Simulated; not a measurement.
## SiO2 (P3_221): V_O, q = +1

How does the lattice of SiO2 (P3_221) respond to V_O at charge +1, and which states lie at the filling edge? The model is a cell of 72 host atoms with 1 O taken out.

Program: an electronic-structure code. Level of theory: plane-wave PAW DFT, PBEsol; relaxation and single points of a defect supercell at fixed charge in a uniform background. Results are calculated unless marked as measured.

**1. Set-up**

The cell holds 71 atoms: 24 Si and 47 O. Its edges and angles: a = 9.896 Å, b = 9.896 Å, c = 10.882 Å, α = 90.0°, β = 90.0°, γ = 120.0°. It derives from SiO2 (space group P3_221). Nearest the centre at fractional (0.294, 0.427, 0.441): Si10 at 1.62 Å, Si20 at 1.62 Å, O16 at 2.63 Å, O24 at 2.64 Å, O6 at 2.64 Å, O26 at 2.65 Å, O4 at 2.67 Å, O14 at 2.67 Å. The cell carries charge +1.

Structure file:

```xyz
71
Lattice="9.8965 0.0000 0.0000 -4.9482 8.5706 0.0000 0.0000 0.0000 10.8825" Properties=species:S:1:pos:R:3 pbc="T T T"
Si   -1.1635    2.0152    1.8137
Si    1.3106    2.2701    0.0000
Si    2.3270    0.0000    3.6275
O    -1.0939    3.1405    2.9817
O     0.3013    1.7677    1.1679
O     1.3802    1.1448    4.2733
O     2.7754    2.5176    0.6458
O     3.2668    0.6229    2.4595
Si   -1.1635    2.0152    7.2550
Si    1.3106    2.2701    5.4412
Si    2.3270    0.0000    9.0687
O    -1.0939    3.1405    8.4229
O     0.7926    3.6624   10.2367
O     0.3013    1.7677    6.6092
O     1.3802    1.1448    9.7145
O     2.7754    2.5176    6.0870
O     3.2668    0.6229    7.9008
Si   -3.6376    6.3005    1.8137
Si   -1.1635    6.5554    0.0000
Si   -0.1471    4.2853    3.6275
O    -3.5680    7.4258    2.9817
O    -1.6815    7.9477    4.7954
O    -2.1728    6.0530    1.1679
O    -1.0939    5.4301    4.2733
O     0.3013    6.8029    0.6458
O     0.7926    4.9082    2.4595
Si   -3.6376    6.3005    7.2550
Si   -1.1635    6.5554    5.4412
Si   -0.1471    4.2853    9.0687
O    -3.5680    7.4258    8.4229
O    -1.6815    7.9477   10.2367
O    -2.1728    6.0530    6.6092
O    -1.0939    5.4301    9.7145
O     0.3013    6.8029    6.0870
O     0.7926    4.9082    7.9008
Si    3.7848    2.0152    1.8137
Si    6.2589    2.2701    0.0000
Si    7.2752    0.0000    3.6275
O     3.8543    3.1405    2.9817
O     5.7409    3.6624    4.7954
O     5.2495    1.7677    1.1679
O     6.3284    1.1448    4.2733
O     7.7236    2.5176    0.6458
O     8.2150    0.6229    2.4595
Si    3.7848    2.0152    7.2550
Si    6.2589    2.2701    5.4412
Si    7.2752    0.0000    9.0687
O     3.8543    3.1405    8.4229
O     5.7409    3.6624   10.2367
O     5.2495    1.7677    6.6092
O     6.3284    1.1448    9.7145
O     7.7236    2.5176    6.0870
O     8.2150    0.6229    7.9008
Si    1.3106    6.3005    1.8137
Si    3.7848    6.5554    0.0000
Si    4.8011    4.2853    3.6275
O     1.3802    7.4258    2.9817
O     3.2668    7.9477    4.7954
O     2.7754    6.0530    1.1679
O     3.8543    5.4301    4.2733
O     5.2495    6.8029    0.6458
O     5.7409    4.9082    2.4595
Si    1.3106    6.3005    7.2550
Si    3.7848    6.5554    5.4412
Si    4.8011    4.2853    9.0687
O     1.3802    7.4258    8.4229
O     3.2668    7.9477   10.2367
O     2.7754    6.0530    6.6092
O     3.8543    5.4301    9.7145
O     5.2495    6.8029    6.0870
O     5.7409    4.9082    7.9008
```

Known beforehand: the electronic dielectric constant, (2.49, 2.49, 2.52), and the static one, (4.63, 4.63, 4.85), computed on the host (DFPT, PBEsol).

The cell's shortest repeat is 9.9 Å.

The run is spin-polarised, with the moment locked to 1 μB.

**2. Relaxation, PBEsol**

Each atom starts 0.05 Å or so off its site in a random direction. Forces are taken at one point at (¼, ¼, ¼). The cell holds 1 electron fewer than the neutral one, with a uniform background that keeps it neutral on the whole. The electron count is odd, so at least one spin is unpaired; this run locks the moment at 1 μB.

Contents of qp1_M1.relax/input.yaml:

```yaml
crystal:
  lattice:
    - [4.94823701, 0.0, 0.0]
    - [-2.4741185, 4.28529895, 0.0]
    - [0.0, 0.0, 5.44124108]
  atoms:
    - { symbol: Si, position: [0.0, 0.47026278, 0.33333333] }
    - { symbol: Si, position: [0.52973722, 0.52973722, 0.0] }
    - { symbol: Si, position: [0.47026278, 0.0, 0.66666667] }
    - { symbol: O, position: [0.14535761, 0.73286517, 0.54798097] }
    - { symbol: O, position: [0.58750755, 0.85464239, 0.8813143] }
    - { symbol: O, position: [0.26713483, 0.41249245, 0.21464764] }
    - { symbol: O, position: [0.41249245, 0.26713483, 0.78535236] }
    - { symbol: O, position: [0.85464239, 0.58750755, 0.1186857] }
    - { symbol: O, position: [0.73286517, 0.14535761, 0.45201903] }
  supercell: [2, 2, 2]
  defects: [{ vacancy: 4 }]
total_charge: 1
basis:
  ecutwfc: 420
  xc_grid: 2
hamiltonian:
  xc: pbesol
  pseudopotentials: { kind: paw, paw: { folder: soft_1 }, xc_functional: pbe }
kpoints:
  mp_grid: { grid: [1, 1, 1], shift: [0.25, 0.25, 0.25] }
magnetization:
  spin_polarized: true
  initial_magnetization: 1
  spin_locking: { lock_magnetization: hard }
scf:
  occupations: { method: fixed }
  max_iter: 100
output:
  forces: true
  charged_corrections: { epsilon: [2.49, 2.49, 2.52], static_epsilon: [4.63, 4.63, 4.85] }
relax:
  f_tol: 0.02
  max_steps: 80
  random_displacement: { amplitude: 0.05, seed: 6570 }
checkpoint:
  write: "../qp1_M1.relax.run"
  compress: false
  write_wavefunctions: true
  write_every: 100000
```

Run with:

```
$ dft run input.yaml --threads 4 --pin off --max-ram 7536MiB --backend cpu --events-out ev --progress --plain --runs-dir out
```

Numbers of over 12 decimals in the logs are rounded to 6 here.

Log:

```text
[... repeated set-up lines and file paths are left out, and long positions are rounded to six places ...]
Engine: dft, aarch64-unknown-linux-gnu
Pseudopotentials: kind: paw
Pseudopotential: Si, paw, valence charge 4, recommended cutoff 420 eV (normal), soft_1/Si.paw
Pseudopotential: O, paw, valence charge 6, recommended cutoff 420 eV (normal), soft_1/O.paw
Functional definition: PBEsol
  exchange = pbesol_x
  correlation = pbesol_c
Crystal: 71 atoms, lattice volume = 923.038 Å³
Basis set: ecut = 420 eV, 18049 PW (Γ), exchange–correlation on 144×144×150 points (8 copies of the dense FFT grid, shifted against one another)
Bands: 260, of which v1, the nominal top of the filled ones, is band 189 counted from 1 (188 counted from 0)
Symmetry: 1 space group operations
k-points: 1
Non-local potential: Si, projectors of the file, l = 0: 2, l = 1: 2, l = 2: 1
Non-local potential: O, projectors of the file, l = 0: 2, l = 1: 2, l = 2: 1
PAW form: soft (Blöchl's): semilocal exchange-correlation on the pseudo side does not see the compensation charge
PAW frozen core: Si, regenerated for the run's functional, and the local potential with it (the file was generated under x = pbe(κ = 0.804, μ = 0.219515), c = pbe(β = 0.066725))
PAW frozen core: O, regenerated for the run's functional, and the local potential with it (the file was generated under x = pbe(κ = 0.804, μ = 0.219515), c = pbe(β = 0.066725))
PAW one-centre angular grid: Si, 110 points (default); XC on 64 Gauss nodes
PAW one-centre angular grid: O, 110 points (default); XC on 64 Gauss nodes
Initial density: superposition of atomic densities (chi_scale 0.1, normalization cell, long waves kept (reshape's long-wave potential 0.19 eV rms))
Starting moments: Σ|m| = 1 μB on 71 of 71 sites
Initial wavefunctions: pseudopotential atomic-orbital guess
Functional: x = pbesol(κ = 0.804, μ = 0.123457), c = pbesol(β = 0.046)
SCF iter   1: F=—  HF=-41392.825689 eV  |F-HF|=—  |Δ(HF+E_count)|=         —  Δρ=6.39e-2 (↑6.27e-2 ↓6.39e-2)  dr2=1.36e2  dr2_m=1.25e-1  M=1.000 μB ∫|m|=1.043 μB  β_m=0.30  ethr=3.10e-3  ⟨swp⟩=5.0  Hψ=1710  notcnv=0  defer=138
preconditioner: auto → Resta (q_TF=auto, 2.350 Å⁻¹)  ε∞=2.8  [insulator: Δε(μ)=2.947 eV  Ē_g=17.723 eV  n_scr=212 (ndim 8)  ℏωp=23.7 eV  f_vac=0.006  ε∞_Penn≈2.8]
spin=Collinear: Resta preconditioning applied to the charge; magnetization (m = ρ↑ − ρ↓) channel mixes plain (no charge-response kernel on spin).
SCF iter   2: F=—  HF=-41361.493360 eV  |F-HF|=—  |Δ(HF+E_count)|=    3.13e1  Δρ=2.91e-2 (↑2.84e-2 ↓2.91e-2)  dr2=2.90e1  dr2_m=6.17e-2  M=1.000 μB ∫|m|=1.032 μB  β_m=0.41  ethr=3.10e-3  ⟨swp⟩=3.5  Hψ=935  notcnv=0  defer=137
SCF iter   3: F=—  HF=-41354.903875 eV  |F-HF|=—  |Δ(HF+E_count)|=    6.59e0  Δρ=1.26e-2 (↑1.25e-2 ↓1.26e-2)  dr2=2.84e0  dr2_m=1.12e-2  M=1.000 μB ∫|m|=1.040 μB  β_m=0.67  ethr=3.10e-3  ⟨swp⟩=3.0  Hψ=830  notcnv=0  defer=138
SCF iter   4: F=—  HF=-41354.761792 eV  |F-HF|=—  |Δ(HF+E_count)|=   1.42e-1  Δρ=1.53e-3 (↑1.48e-3 ↓1.53e-3)  dr2=9.20e-2  dr2_m=1.91e-4  M=1.000 μB ∫|m|=1.041 μB  β_m=0.67  ethr=7.54e-4  ⟨swp⟩=3.5  Hψ=920  notcnv=0  defer=139
SCF iter   5: F=—  HF=-41354.789584 eV  |F-HF|=—  |Δ(HF+E_count)|=   2.78e-2  Δρ=7.18e-4 (↑6.74e-4 ↓7.18e-4)  dr2=1.63e-2  dr2_m=3.84e-5  M=1.000 μB ∫|m|=1.041 μB  β_m=0.73  ethr=2.44e-5  ⟨swp⟩=3.5  Hψ=765  notcnv=0  defer=139
SCF iter   6: F=—  HF=-41354.804956 eV  |F-HF|=—  |Δ(HF+E_count)|=   1.54e-2  Δρ=3.59e-4 (↑3.41e-4 ↓3.59e-4)  dr2=3.61e-3  dr2_m=9.73e-6  M=1.000 μB ∫|m|=1.041 μB  β_m=0.74  ethr=4.32e-6  ⟨swp⟩=3.5  Hψ=774  notcnv=0  defer=139
SCF iter   7: F=—  HF=-41354.806576 eV  |F-HF|=—  |Δ(HF+E_count)|=   1.62e-3  Δρ=9.38e-5 (↑9.15e-5 ↓9.38e-5)  dr2=2.55e-4  dr2_m=5.94e-7  M=1.000 μB ∫|m|=1.042 μB  β_m=0.73  ethr=9.58e-7  ⟨swp⟩=2.5  Hψ=886  notcnv=0  defer=139
SCF iter   8: F=—  HF=-41354.806826 eV  |F-HF|=—  |Δ(HF+E_count)|=   2.50e-4  Δρ=4.91e-5 (↑4.67e-5 ↓4.91e-5)  dr2=6.47e-5  dr2_m=1.53e-7  M=1.000 μB ∫|m|=1.042 μB  β_m=0.68  ethr=6.76e-8  ⟨swp⟩=2.0  Hψ=767  notcnv=0  defer=139
SCF iter   9: F=-41354.806872 eV  HF=-41354.806863 eV  |F-HF|=9.87e-6  |Δ(HF+E_count)|=   3.66e-5  Δρ=1.08e-5 (↑1.04e-5 ↓1.08e-5)  dr2=3.83e-6  dr2_m=1.77e-8  M=1.000 μB ∫|m|=1.042 μB  ethr=2.65e-9  ⟨swp⟩=3.0  Hψ=1680  notcnv=0
SCF 1 converged in 9 iterations: F = -41354.806872 eV  dr2 = 3.83e-6
  greatest PAW one-centre occupation: 0.864 electrons in one spin orbital (limit 2), on the O atom at site 25 (counted from 0), in its partial waves of l = 0
relax step   1: F+E_penalty+E_count = -41354.80687241 eV  Δ(F+E_penalty+E_count) = +0.000e0 eV  max|allowed force component| = 4.045e0 eV/Å  Δτ_max = 0.0000 Å  (9 SCF iters, dr2 threshold 1.00e-5 eV, accepted)
[... the SCF cycles and remarks between the steps are left out from here to the last step ...]
relax step   2: F+E_penalty+E_count = -41356.81041445 eV  Δ(F+E_penalty+E_count) = -2.004e0 eV  max|allowed force component| = 2.605e0 eV/Å  Δτ_max = 0.0500 Å  (6 SCF iters, dr2 threshold 1.00e-4 eV, accepted)
relax step   3: F+E_penalty+E_count = -41358.33346583 eV  Δ(F+E_penalty+E_count) = -1.523e0 eV  max|allowed force component| = 3.895e-1 eV/Å  Δτ_max = 0.2000 Å  (7 SCF iters, dr2 threshold 1.00e-4 eV, accepted)
relax step   4: F+E_penalty+E_count = -41358.36948691 eV  Δ(F+E_penalty+E_count) = -3.602e-2 eV  max|allowed force component| = 7.886e-2 eV/Å  Δτ_max = 0.0726 Å  (7 SCF iters, dr2 threshold 9.48e-6 eV, accepted)
relax step   5: F+E_penalty+E_count = -41358.37884937 eV  Δ(F+E_penalty+E_count) = -9.362e-3 eV  max|allowed force component| = 1.388e-1 eV/Å  Δτ_max = 0.0737 Å  (8 SCF iters, accepted)
relax step   6: F+E_penalty+E_count = -41358.38307128 eV  Δ(F+E_penalty+E_count) = -4.222e-3 eV  max|allowed force component| = 1.235e-1 eV/Å  Δτ_max = 0.0716 Å  (8 SCF iters, dr2 threshold 1.20e-6 eV, accepted)
relax step   7: F+E_penalty+E_count = -41358.38669567 eV  Δ(F+E_penalty+E_count) = -3.624e-3 eV  max|allowed force component| = 2.371e-2 eV/Å  Δτ_max = 0.0168 Å  (5 SCF iters, dr2 threshold 1.21e-5 eV, accepted)
SCF iter   1: F=—  HF=-41358.388573 eV  |F-HF|=—  |Δ(HF+E_count)|=         —  Δρ=2.04e-4 (↑1.98e-4 ↓2.04e-4)  dr2=1.08e-3  dr2_m=6.94e-6  M=1.000 μB ∫|m|=1.035 μB  β_m=0.30  ethr=3.21e-6  ⟨swp⟩=5.0  Hψ=1036  notcnv=0  defer=139
SCF iter   2: F=—  HF=-41358.388355 eV  |F-HF|=—  |Δ(HF+E_count)|=   2.17e-4  Δρ=1.45e-4 (↑1.42e-4 ↓1.45e-4)  dr2=5.69e-4  dr2_m=3.71e-6  M=1.000 μB ∫|m|=1.035 μB  β_m=0.65  ethr=2.85e-7  ⟨swp⟩=3.0  Hψ=817  notcnv=0  defer=139
SCF iter   3: F=—  HF=-41358.388162 eV  |F-HF|=—  |Δ(HF+E_count)|=   1.93e-4  Δρ=4.51e-5 (↑4.37e-5 ↓4.51e-5)  dr2=4.66e-5  dr2_m=8.04e-8  M=1.000 μB ∫|m|=1.035 μB  β_m=0.56  ethr=1.51e-7  ⟨swp⟩=2.0  Hψ=769  notcnv=0  defer=138
SCF iter   4: F=—  HF=-41358.387183 eV  |F-HF|=—  |Δ(HF+E_count)|=   9.79e-4  Δρ=1.64e-5 (↑1.61e-5 ↓1.64e-5)  dr2=4.67e-6  dr2_m=3.25e-8  M=1.000 μB ∫|m|=1.035 μB  β_m=0.78  ethr=1.24e-8  ⟨swp⟩=2.0  Hψ=729  notcnv=0  defer=128
SCF iter   5: F=—  HF=-41358.387184 eV  |F-HF|=—  |Δ(HF+E_count)|=   6.68e-7  Δρ=6.01e-6 (↑6.01e-6 ↓5.87e-6)  dr2=1.10e-6  dr2_m=2.22e-9  M=1.000 μB ∫|m|=1.035 μB  β_m=0.75  ethr=1.24e-9  ⟨swp⟩=2.0  Hψ=769  notcnv=0  defer=128
SCF iter   6: F=—  HF=-41358.387184 eV  |F-HF|=—  |Δ(HF+E_count)|=   2.68e-7  Δρ=1.82e-6 (↑1.82e-6 ↓1.82e-6)  dr2=1.05e-7  dr2_m=3.91e-10  M=1.000 μB ∫|m|=1.035 μB  β_m=0.80  ethr=2.91e-10  ⟨swp⟩=2.0  Hψ=726  notcnv=0  defer=128
SCF iter   7: F=-41358.387184 eV  HF=-41358.387184 eV  |F-HF|=5.09e-10  |Δ(HF+E_count)|=   1.40e-9  Δρ=7.18e-7 (↑7.18e-7 ↓7.17e-7)  dr2=1.46e-8  dr2_m=6.70e-11  M=1.000 μB ∫|m|=1.035 μB  ethr=2.65e-11  ⟨swp⟩=4.0  Hψ=1526  notcnv=0
SCF 8 converged in 7 iterations: F = -41358.387184 eV  dr2 = 1.46e-8
relax step   8: F+E_penalty+E_count = -41358.38718359 eV  Δ(F+E_penalty+E_count) = -4.879e-4 eV  max|allowed force component| = 1.639e-2 eV/Å  Δτ_max = 0.0074 Å  (7 SCF iters, accepted)
NSCF: frozen V_eff on 1 k-points
the band table was solved once a step of the walk had ended and its energy, with any forces and stress, was formed, with the checks that follow a solve (2814 applications of the Hamiltonian). They found nothing against the state; [...]
SCF converged after 7 iterations
Stability checked in part: among states of this total moment the steps that led to this state did not find it unstable. No probe was made; neither looks for a lower state of another moment (fixed_total_moment; see scf.lower_state_search)
Magnetization: 1.0000 μB (189.0000 up, 188.0000 down)
Absolute magnetization: 1.0380 μB (∫|ρ↑−ρ↓|, with the PAW one-centre terms)
Spin contamination: 0.0018 ħ² per cell (⟨S²⟩ above its minimum at these occupations)
Per-site moments (μB) at R_I (Å): [(0.000566834, 0.664670), (-3.6578806677263647e-6, 0.667385), (0.00138503, 0.664353), [... 68 left out ...]
Free energy (F): -41358.387184 eV
Harris-Foulkes:  -41358.387184 eV  (|F-HF|=5.09e-10)
Internal energy: -41358.387184 eV  (E = F + TS)
E sigma→0 (E₀):  -41358.387184 eV
Fermi energy:    2.816384 (↑ 2.816384, ↓ 2.185435) eV
--- Per-component energies (eV) ---
  E_band       = -1731.867401
  E_kinetic    = 9100.512336
  E_local      = -23346.125827  (includes V_loc(G=0)·N_el)
  E_nonlocal   = 3003.925007
  E_hartree    = 8537.522310
  E_xc         = -4676.301768
  E_vxc        = -5426.032286  (∫ρ·V_xc dr)
  E_paw        = -19375.144317  (= ΣΔE_a)
  E_vpaw       = -2139.235747  (= ΣTr[D̂ρ^β])
  E_aug_tail   = 0.039172  (compensation charges beyond the density's cutoff)
  E_ewald      = -14605.230086
  E_core_change = 2.415989  (= ΣΔE_core)
  E_smearing   = -0.000000  (= −TS)
  E_closure    = -0.000000  (closes the sum)
  E_deformation_potential = 11.560654  (in the stress; not in F)
  Σ components = -41358.387184   (vs F -41358.387184, Δ=0.00e0)
--- Forces (eV/Å), atoms counted from 1 ---
  atom   1  Si    -0.00493856    -0.00577760    -0.00674201
  atom   2  Si     0.00242424     0.00523145    -0.00038205
  [... 1 atom left out ...]
  atom   4  O     -0.00037618    -0.00888008    -0.00300212
  [... 1 atom left out ...]
  atom   6  O      0.01286742    -0.00550269    -0.00618217
  [... 3 atoms left out ...]
  atom  10  Si     0.00465543     0.01237653    -0.00894042
  [... 3 atoms left out ...]
  atom  14  O     -0.01639349    -0.01007073     0.00684243
  [... 1 atom left out ...]
  atom  16  O      0.00445543     0.00215222     0.00345091
  [... 3 atoms left out ...]
  atom  20  Si     0.00868739    -0.00537361     0.01043980
  [... 3 atoms left out ...]
  atom  24  O     -0.00639817     0.00715600    -0.00064506
  [... 1 atom left out ...]
  atom  26  O      0.00358378     0.01003902    -0.00208480
  [... 8 atoms left out ...]
  atom  35  O      0.00298556     0.00245997     0.00381050
  [... 16 atoms left out ...]
  atom  52  O     -0.00652507     0.00228889    -0.00316940
  [... 19 atoms left out ...]
  max |Σ_I F_I| component: 1.90e-5 eV/Å
--- Charged-cell corrections in eV (Makov–Payne, q = +1.000 e, ε = [4.630, 4.630, 4.850]) ---
  F (periodic)     = -41358.387184  (uncorrected; the corrections below are reported, never added to it)
  E_corr1          = +0.446651  (monopole, q²α_M/2ε̄L, of the cell on which ε is isotropic)
  F Makov-Payne    = -41357.940532  (F + E_corr1; no measured alignment; for a localised charge, not one spread in a band: unchecked)
  no potential alignment in this run, which stands beside a crystal: run the host's input off dft write-host-input, and read the two finished runs by dft place-levels (neither reads a slab, a wire or a sheet, whose cell leaves a vacuum)
--- Band table (eV) ---
  k-point 0 ↑: bands = ["-17.0134", "-16.9328", "-16.7788", "-16.7012", [... 252 left out ...] "13.7736", "13.7976", "13.8892", "13.9281"]
  k-point 0 ↓: bands = ["-16.9677", "-16.8870", "-16.7625", "-16.6871", [... 252 left out ...] "13.7864", "13.8149", "13.9126", "13.9460"]
--- Relaxed structure (8 steps of the walk, 8 accepted, 0 SCFs on fresh bases) ---
  F+E_penalty+E_count = -41358.38718359 eV   max|allowed force component| = 1.639e-2 eV/Å
  atoms:
    - { symbol: Si, position: [-0.002561, 0.227984, 0.165892] }
    - { symbol: Si, position: [0.263812, 0.263431, -0.001484] }
    [... 1 atom left out ...]
    - { symbol: O, position: [0.074225, 0.352238, 0.282020] }
    [... 1 atom left out ...]
    - { symbol: O, position: [0.210241, 0.126725, 0.392638] }
    [... 3 atoms left out ...]
    - { symbol: Si, position: [0.261871, 0.257344, 0.496362] }
    [... 3 atoms left out ...]
    - { symbol: O, position: [0.128421, 0.223505, 0.593137] }
    [... 1 atom left out ...]
    - { symbol: O, position: [0.425996, 0.308280, 0.560553] }
    [... 3 atoms left out ...]
    - { symbol: Si, position: [0.237157, 0.489646, 0.331619] }
    [... 3 atoms left out ...]
    - { symbol: O, position: [0.217317, 0.607410, 0.418524] }
    [... 1 atom left out ...]
    - { symbol: O, position: [0.372806, 0.565490, 0.231027] }
    [... 8 atoms left out ...]
    - { symbol: O, position: [0.369130, 0.575003, 0.725830] }
    [... 16 atoms left out ...]
    - { symbol: O, position: [0.917070, 0.300446, 0.563632] }
    [... 19 atoms left out ...]
```

It took 3.1 min on 4 threads of Arm Neoverse V1, shared host; peak memory 2.6 GiB.

Step by step:

| step | energy less that of the first step (eV) | largest force component (eV/Å) |
| --- | --- | --- |
| 1 | 0.0000 | 4.0454 |
| 2 | -2.0035 | 2.6047 |
| 3 | -3.5266 | 0.3895 |
| 4 | -3.5626 | 0.0789 |
| 5 | -3.5720 | 0.1388 |
| 6 | -3.5762 | 0.1235 |
| 7 | -3.5798 | 0.0237 |
| 8 | -3.5803 | 0.0164 |

The atoms that moved most (Å, from the sites as typed, ahead of the random displacement):

| atom | dx | dy | dz | length |
| --- | --- | --- | --- | --- |
| O24 | 0.238 | -0.224 | 0.280 | 0.430 |
| O14 | -0.137 | 0.148 | -0.156 | 0.255 |
| O22 | 0.053 | -0.166 | -0.129 | 0.217 |
| O4 | 0.085 | -0.121 | 0.086 | 0.171 |
| O52 | -0.135 | 0.058 | 0.045 | 0.154 |
| O16 | -0.086 | 0.125 | 0.011 | 0.152 |
| O50 | -0.123 | -0.024 | -0.084 | 0.151 |
| O17 | -0.117 | 0.025 | -0.065 | 0.136 |

The largest force component ends at 0.0164 eV/Å, within the tolerance of 0.02 eV/Å. The energy fell by 3.58 eV, counted from the randomly displaced start.

The atoms nearest to the centre after the run:

| atom | distance (Å) |
| --- | --- |
| Si20 | 1.565 |
| Si10 | 1.663 |
| O24 | 2.270 |
| O14 | 2.490 |
| O16 | 2.519 |
| O26 | 2.572 |
| O4 | 2.576 |
| O6 | 2.711 |

(Continued in part 2 of 2.)

[Logs are printed without paths, hosts, clocks, repeated set-up lines and the standing remarks that a program may print on its own settings, such as how far it seeks lower states.]

[Hosts, paths, dates, database ids (printed as entryN), source tags and the programs' standing remarks are cut or masked in the printed files.]

[A defect's name tells the site on which it was built; relaxed atoms can leave that site.]

[For some hosts the program warned that the k-mesh of the response run may be too coarse for force constants and the static dielectric constant; such warnings are not shown here.]
